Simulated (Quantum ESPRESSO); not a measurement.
# The (100) face of bcc K (6-atom slab): surface electronic structure

How far below the vacuum do the levels of the (100) face of bcc K (6-atom slab) lie, and where along the normal do they sit?

Main program and level: Quantum ESPRESSO 7.5; DFT, PBEsol, plane waves, ultrasoft GBRV pseudopotentials, scalar-relativistic.

The database entry behind the starting cell lists a temperature near 5 K, so it need not match the best structure at ambient conditions.

## (1) Set-up

Symmetry: Im-3m, No. 229, cubic system. Conventional cell: a = 5.225 Å, b = 5.225 Å, c = 5.225 Å, α = 90.00°, β = 90.00°, γ = 90.00°. Nearest to K lie 8 K at 4.52 Å.

## (2) The crystal that the slab is cut from

The crystal itself, as given and without relaxation, is the reference for what the surface changes.

The input, scf.in:

```
&control
  calculation = 'scf'
  prefix = 'pes'
  outdir = './tmp'
  pseudo_dir = './pp'
  tprnfor = .true.
  tstress = .true.
/
&system
  ibrav = 0
  nat = 1
  ntyp = 1
  ecutwfc = 40.0
  ecutrho = 200.0
  occupations = 'smearing'
  nbnd = 9
  smearing = 'fd'
  degauss = 0.00367
/
&electrons
  conv_thr = 6e-09
  mixing_beta = 0.5
  electron_maxstep = 120
/
ATOMIC_SPECIES
K 39.0983 k_pbesol_v1.4.uspp.F.UPF
CELL_PARAMETERS angstrom
 -2.612500000 2.612500000 2.612500000
 2.612500000 -2.612500000 2.612500000
 2.612500000 2.612500000 -2.612500000
ATOMIC_POSITIONS crystal
K 0.000000000 0.000000000 0.000000000
K_POINTS automatic
6 6 6 0 0 0
```

On the command line:

```
> OMP_NUM_THREADS=1 mpirun -n 4 pw.x -nk 4 -in scf.in > scf.out
```

Log:

```text
Program PWSCF v.7.5 starts

     This program is part of the open-source Quantum ESPRESSO suite
     for quantum simulation of materials; please cite
         "P. Giannozzi et al., J. Phys.:Condens. Matter 21 395502 (2009);
         "P. Giannozzi et al., J. Phys.:Condens. Matter 29 465901 (2017);
         "P. Giannozzi et al., J. Chem. Phys. 152 154105 (2020);
          URL
     in publications or presentations arising from this work. More details at

     Parallel version (MPI & OpenMP), running on       4 processor cores
     Number of MPI processes:                 4
     Threads/MPI process:                     1

     MPI processes distributed on     1 nodes
     8864 MiB available memory on the printing compute node when the environment starts

     Current dimensions of program PWSCF are:
     Max number of different atomic species (ntypx) = 10
     Max number of k-points (npk) =  40000
     Max angular momentum in pseudopotentials (lmaxx) =  4
     Message from routine setup:
     using ibrav=0 with symmetry is DISCOURAGED, use correct ibrav instead

     K-points division:     npool     =       4
     Subspace diagonalization in iterative solution of the eigenvalue problem:
     a serial algorithm will be used

     G-vector sticks info
     --------------------
     sticks:   dense  smooth     PW     G-vecs:    dense   smooth      PW
     Sum        1105     875    307                22879    16415    3367

     Using Slab Decomposition

     bravais-lattice index     =            0
     lattice parameter (alat)  =       8.5510  a.u.
     unit-cell volume          =     481.3107 (a.u.)^3
     number of atoms/cell      =            1
     number of atomic types    =            1
     number of electrons       =         9.00
     number of Kohn-Sham states=            9
     kinetic-energy cutoff     =      40.0000  Ry
     charge density cutoff     =     200.0000  Ry
     scf convergence threshold =      6.0E-09
     mixing beta               =       0.5000
     number of iterations used =            8  plain     mixing
     Exchange-correlation= SLA  PW   PSX  PSC
                           (   1   4  10   8   0   0   0)

     celldm(1)=   8.550978  celldm(2)=   0.000000  celldm(3)=   0.000000
     celldm(4)=   0.000000  celldm(5)=   0.000000  celldm(6)=   0.000000

     crystal axes: (cart. coord. in units of alat)
               a(1) = (  -0.577350   0.577350   0.577350 )
               a(2) = (   0.577350  -0.577350   0.577350 )
               a(3) = (   0.577350   0.577350  -0.577350 )

     reciprocal axes: (cart. coord. in units 2 pi/alat)
               b(1) = ( -0.000000  0.866025  0.866025 )
               b(2) = (  0.866025 -0.000000  0.866025 )
               b(3) = (  0.866025  0.866025  0.000000 )

     PseudoPot. # 1 for K  read from file:
     ./pp/k_pbesol_v1.4.uspp.F.UPF
     Pseudo is Ultrasoft + core correction, Zval =  9.0
     Generated by new atomic code, or converted to UPF format
     Using radial grid of  841 points,  6 beta functions with:
                l(1) =   0
                l(2) =   0
                l(3) =   1
                l(4) =   1
                l(5) =   2
                l(6) =   2
     Q(r) pseudized with  6 coefficients,  rinner =    1.500   1.500   1.500
                                                       1.500   1.500

     atomic species   valence    mass     pseudopotential
     K                 9.00    39.09830     K ( 1.00)

     48 Sym. Ops., with inversion, found

   Cartesian axes

     site n.     atom                  positions (alat units)
         1        K      tau(   1) = (   0.0000000   0.0000000   0.0000000  )

     number of k points=    16  Fermi-Dirac smearing, width (Ry)=  0.0037
                       cart. coord. in units 2pi/alat
        k(    1) = (   0.0000000   0.0000000   0.0000000), wk =   0.0092593
        k(    2) = (   0.1443376   0.1443376   0.0000000), wk =   0.1111111
        k(    3) = (   0.2886751   0.2886751   0.0000000), wk =   0.1111111
        k(    4) = (  -0.4330127  -0.4330127   0.0000000), wk =   0.0555556
        k(    5) = (   0.2886751   0.1443376   0.1443376), wk =   0.2222222
        k(    6) = (   0.4330127   0.2886751   0.1443376), wk =   0.4444444
        k(    7) = (   0.5773503   0.2886751   0.2886751), wk =   0.0740741
        k(    8) = (   0.2886751   0.2886751   0.2886751), wk =   0.0740741
        k(    9) = (   0.4330127   0.4330127   0.2886751), wk =   0.1111111
        k(   10) = (   0.0000000   0.0000000   0.2886751), wk =   0.0555556
        k(   11) = (  -0.0000000  -0.1443376   0.4330127), wk =   0.2222222
        k(   12) = (  -0.8660254  -0.2886751  -0.2886751), wk =   0.1111111
        k(   13) = (  -0.7216878  -0.1443376  -0.2886751), wk =   0.2222222
        k(   14) = (  -0.0000000  -0.0000000   0.5773503), wk =   0.0555556
        k(   15) = (  -0.8660254  -0.1443376  -0.1443376), wk =   0.1111111
        k(   16) = (  -0.8660254  -0.8660254  -0.8660254), wk =   0.0092593

     Dense  grid:    22879 G-vectors     FFT dimensions: (  40,  40,  40)

     Smooth grid:    16415 G-vectors     FFT dimensions: (  36,  36,  36)

     Estimated max dynamical RAM per process >      34.64 MB

     Estimated total dynamical RAM >     121.81 MB

     Initial potential from superposition of free atoms

     starting charge       8.4963, renormalised to       9.0000
     Starting wfcs are    8 randomized atomic wfcs +    1 random wfcs

     total cpu time spent up to now is        0.9 secs

     per-process dynamical memory:    19.3 Mb

     Self-consistent Calculation

     iteration #  1     ecut=    40.00 Ry     beta= 0.50
     Davidson diagonalization with overlap
     ethr =  1.00E-02,  avg # of iterations = 10.1

     total cpu time spent up to now is        1.0 secs

     total energy              =     -56.88584536 Ry
     estimated scf accuracy    <       0.22483221 Ry

     iteration #  2     ecut=    40.00 Ry     beta= 0.50
     Davidson diagonalization with overlap
     ethr =  2.50E-03,  avg # of iterations =  1.9

     total cpu time spent up to now is        1.1 secs

     total energy              =     -56.91509969 Ry
     estimated scf accuracy    <       0.00986961 Ry

     iteration #  3     ecut=    40.00 Ry     beta= 0.50
     Davidson diagonalization with overlap
     c_bands:  2 eigenvalues not converged
     ethr =  1.10E-04,  avg # of iterations = 11.2

     total cpu time spent up to now is        1.2 secs

     total energy              =     -56.91786553 Ry
     estimated scf accuracy    <       0.00096201 Ry

     iteration #  4     ecut=    40.00 Ry     beta= 0.50
     Davidson diagonalization with overlap
     ethr =  1.07E-05,  avg # of iterations =  8.1

     total cpu time spent up to now is        1.4 secs

     total energy              =     -56.91822612 Ry
     estimated scf accuracy    <       0.00004769 Ry

     iteration #  5     ecut=    40.00 Ry     beta= 0.50
     Davidson diagonalization with overlap
     ethr =  5.30E-07,  avg # of iterations =  7.8

     total cpu time spent up to now is        1.5 secs

     total energy              =     -56.91823759 Ry
     estimated scf accuracy    <       0.00001652 Ry

     iteration #  6     ecut=    40.00 Ry     beta= 0.50
     Davidson diagonalization with overlap
     ethr =  1.84E-07,  avg # of iterations =  2.2

     total cpu time spent up to now is        1.6 secs

     total energy              =     -56.91824166 Ry
     estimated scf accuracy    <       0.00000064 Ry

     iteration #  7     ecut=    40.00 Ry     beta= 0.50
     Davidson diagonalization with overlap
     ethr =  7.12E-09,  avg # of iterations =  4.2

     total cpu time spent up to now is        1.7 secs

     total energy              =     -56.91824204 Ry
     estimated scf accuracy    <       0.00000007 Ry

     iteration #  8     ecut=    40.00 Ry     beta= 0.50
     Davidson diagonalization with overlap
     ethr =  7.72E-10,  avg # of iterations =  4.4

     total cpu time spent up to now is        1.8 secs

     total energy              =     -56.91824205 Ry
     estimated scf accuracy    <       0.00000002 Ry

     iteration #  9     ecut=    40.00 Ry     beta= 0.50
     Davidson diagonalization with overlap
     ethr =  2.23E-10,  avg # of iterations =  2.7

     total cpu time spent up to now is        1.8 secs

     End of self-consistent calculation

          k = 0.0000 0.0000 0.0000 (  2093 PWs)   bands (ev):

   -30.1131 -13.6147 -13.6147 -13.6147  -0.3342   6.1977   6.1977   6.1977
     7.1286

          k = 0.1443 0.1443 0.0000 (  2058 PWs)   bands (ev):

   -30.1118 -13.6334 -13.6205 -13.6140   0.0161   5.5614   5.8129   6.4789
     6.8789

          k = 0.2887 0.2887 0.0000 (  2052 PWs)   bands (ev):

   -30.1094 -13.6716 -13.6331 -13.6139   1.0012   4.0422   5.2648   6.9748
     7.1927

          k =-0.4330-0.4330 0.0000 (  2058 PWs)   bands (ev):

   -30.1082 -13.6902 -13.6395 -13.6142   2.3118   2.5683   5.0490   6.8082
     7.9008

          k = 0.2887 0.1443 0.1443 (  2058 PWs)   bands (ev):

   -30.1100 -13.6594 -13.6283 -13.6185   0.6855   4.7196   5.1147   6.7579
     6.8652

          k = 0.4330 0.2887 0.1443 (  2063 PWs)   bands (ev):

   -30.1082 -13.6808 -13.6434 -13.6201   1.8993   3.3896   4.6134   6.6050
     7.2659

          k = 0.5774 0.2887 0.2887 (  2055 PWs)   bands (ev):

   -30.1076 -13.6663 -13.6663 -13.6239   3.0785   3.0785   3.4969   6.5113
     7.2871

          k = 0.2887 0.2887 0.2887 (  2058 PWs)   bands (ev):

   -30.1087 -13.6740 -13.6311 -13.6311   1.6184   4.1485   4.1485   6.3131
     7.5080

          k = 0.4330 0.4330 0.2887 (  2060 PWs)   bands (ev):

   -30.1080 -13.6706 -13.6482 -13.6326   2.9096   2.9655   3.9609   5.6395
     7.6239

          k = 0.0000 0.0000 0.2887 (  2070 PWs)   bands (ev):

   -30.1107 -13.6372 -13.6273 -13.6273   0.3565   5.6339   5.6763   5.6763
     6.6053

          k =-0.0000-0.1443 0.4330 (  2056 PWs)   bands (ev):

   -30.1084 -13.6680 -13.6403 -13.6288   1.3128   4.1846   5.3111   5.7904
     7.2173

          k =-0.8660-0.2887-0.2887 (  2056 PWs)   bands (ev):

   -30.1072 -13.6847 -13.6467 -13.6284   2.6597   2.7232   5.1423   5.6356
     7.2115

          k =-0.7217-0.1443-0.2887 (  2053 PWs)   bands (ev):

   -30.1068 -13.6755 -13.6582 -13.6339   2.4351   3.5774   4.3207   6.1619
     6.6517

          k =-0.0000-0.0000 0.5774 (  2058 PWs)   bands (ev):

   -30.1064 -13.6649 -13.6544 -13.6544   2.1612   4.0831   5.3402   5.3403
     5.9828

          k =-0.8660-0.1443-0.1443 (  2040 PWs)   bands (ev):

   -30.1053 -13.6738 -13.6611 -13.6556   3.1595   3.3845   4.9370   5.3250
     6.1144

          k =-0.8660-0.8660-0.8660 (  1974 PWs)   bands (ev):

   -30.1044 -13.6673 -13.6673 -13.6673   3.5334   3.5334   5.4126   5.4126
     5.4126

     the Fermi energy is     1.8868 ev

!    total energy              =     -56.91824206 Ry
     estimated scf accuracy    <          1.3E-10 Ry
     smearing contrib. (-TS)   =      -0.00113200 Ry
     internal energy E=F+TS    =     -56.91711006 Ry

     The total energy is F=E-TS. E is the sum of the following terms:
     one-electron contribution =     -37.19348749 Ry
     hartree contribution      =      18.96785463 Ry
     xc contribution           =      -8.83697912 Ry
     ewald contribution        =     -29.85449807 Ry

     convergence has been achieved in   9 iterations

     Forces acting on atoms (cartesian axes, Ry/au):

     atom    1 type  1   force =     0.00000000    0.00000000    0.00000000

     Total force =     0.000000     Total SCF correction =     0.000000

     Computing stress (Cartesian axis) and pressure

          total   stress  (Ry/bohr**3)                   (kbar)     P=       -5.47
  -0.00003718  -0.00000000  -0.00000000           -5.47       -0.00       -0.00
  -0.00000000  -0.00003718  -0.00000000           -0.00       -5.47       -0.00
  -0.00000000  -0.00000000  -0.00003718           -0.00       -0.00       -5.47

     XML data file, charge density, pseudopotentials, collected wavefunctions

     Called by init_run:

     Called by electrons:

     Called by c_bands:

     Called by *egterg:

     Called by h_psi:
                                        0.00s GPU  (     279 calls)

     General routines

     Parallel routines

=------------------------------------------------------------------------------=
   JOB DONE.
=------------------------------------------------------------------------------=
```

Elapsed: 2.6 s, on 4 MPI ranks of Intel Xeon 6975P-C (Granite Rapids), shared host.

This step gave:

- free energy: -774.4121 eV
- Fermi energy: 1.887 eV
- pressure: -0.5470 GPa

The run ends at a pressure of -0.55 GPa.

(Part 1 of 7 ends here.)

[Logs are printed without paths, hosts, clocks, repeated set-up lines and the standing remarks that a program may print on its own settings, such as how far it seeks lower states.]

[Hosts, paths, dates, database ids (printed as entryN), source tags and the programs' standing remarks are cut or masked in the printed files.]

[Maps of the electrostatic potential energy from the unnamed code leave out the sawtooth potential of an applied field or a dipole correction, so their vacuum need not be flat; work functions include it.]
